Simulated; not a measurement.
# BaZrO3 (Pm-3m): refractive index against wavelength

The refractive index of BaZrO3 (Pm-3m) below the direct gap (3.35 eV on the mesh) is read from one computed spectrum, n = √(Re ε).

It takes space group Pm-3m (No. 221, cubic). The conventional cell has a = 4.191 Å, b = 4.191 Å, c = 4.191 Å, α = 90.00°, β = 90.00°, γ = 90.00°. Around Ba on site a lie 12 O at 2.96 Å. Zr on site b is surrounded by 6 O at 2.10 Å. O on site c is surrounded by 2 Zr at 2.10 Å.

Method: PBEsol, independent particles, k-mesh 6×6×6 with interpolation inside its cells, Gaussian parameter 0.1 eV.

Launch of the response step: `dft run input.yaml --threads 4 --pin off --max-ram 8192MiB --backend cpu --events-out ev --progress --plain --runs-dir out`. The run took 24 s, on 4 threads of AMD EPYC (Zen 3), with other jobs on the host.

```
wavelength (nm)  photon energy E (eV)       n
           1550                 0.800  2.2674
           1310                 0.946  2.2721
           1064                 1.165  2.2806
            850                 1.459  2.2953
            700                 1.771  2.3158
            633                 1.959  2.3308
            532                 2.331       ?
```

In the single-oscillator model n² − 1 = E₀E_d/(E₀² − E²), so 1/(n² − 1) = E₀/E_d − E²/(E₀E_d) is linear in E².

Working, on the rows shown:

| x = E² (eV²) | y = 1/(n² − 1) |
| --- | --- |
| 0.639837 | 0.241482 |
| 0.895757 | 0.240244 |
| 1.35784 | 0.238031 |
| 2.12762 | 0.23428 |
| 3.13716 | 0.229204 |
| 3.83641 | 0.2256 |

Means: x̄ = 1.9991, ȳ = 0.23481. Σ(x − x̄)(y − ȳ) = -0.0405, Σ(x − x̄)² = 8.164. Slope = -0.0405 / 8.164 = -0.004961; intercept = ȳ − slope · x̄ = 0.24472. Turned back into n, the line misses the rows shown by at most 0.00044.

Q: Predict the last column of the withheld row from the fit.

A: At x = 5.4314 the line gives y = 0.21778, that is 2.3647. The run gave 2.3681, so the extrapolation is off by 0.0034, 3 % of the range in the table.

Refitted with all rows, the slope is -0.005084 and the intercept 0.24492. These give E₀ = √(intercept/−slope) = 6.94 eV and E_d = E₀/intercept = 28.3 eV; E₀ is 2.1 times the direct gap. The electronic limit at long wavelengths, without lattice vibrations, is n = √(1 + 1/intercept) = 2.255. Excitons are left out and so are local fields; PBEsol gaps are as a rule too small. Spin-orbit coupling is left out.

[Logs are printed without paths, hosts, clocks, repeated set-up lines and the standing remarks that a program may print on its own settings, such as how far it seeks lower states.]
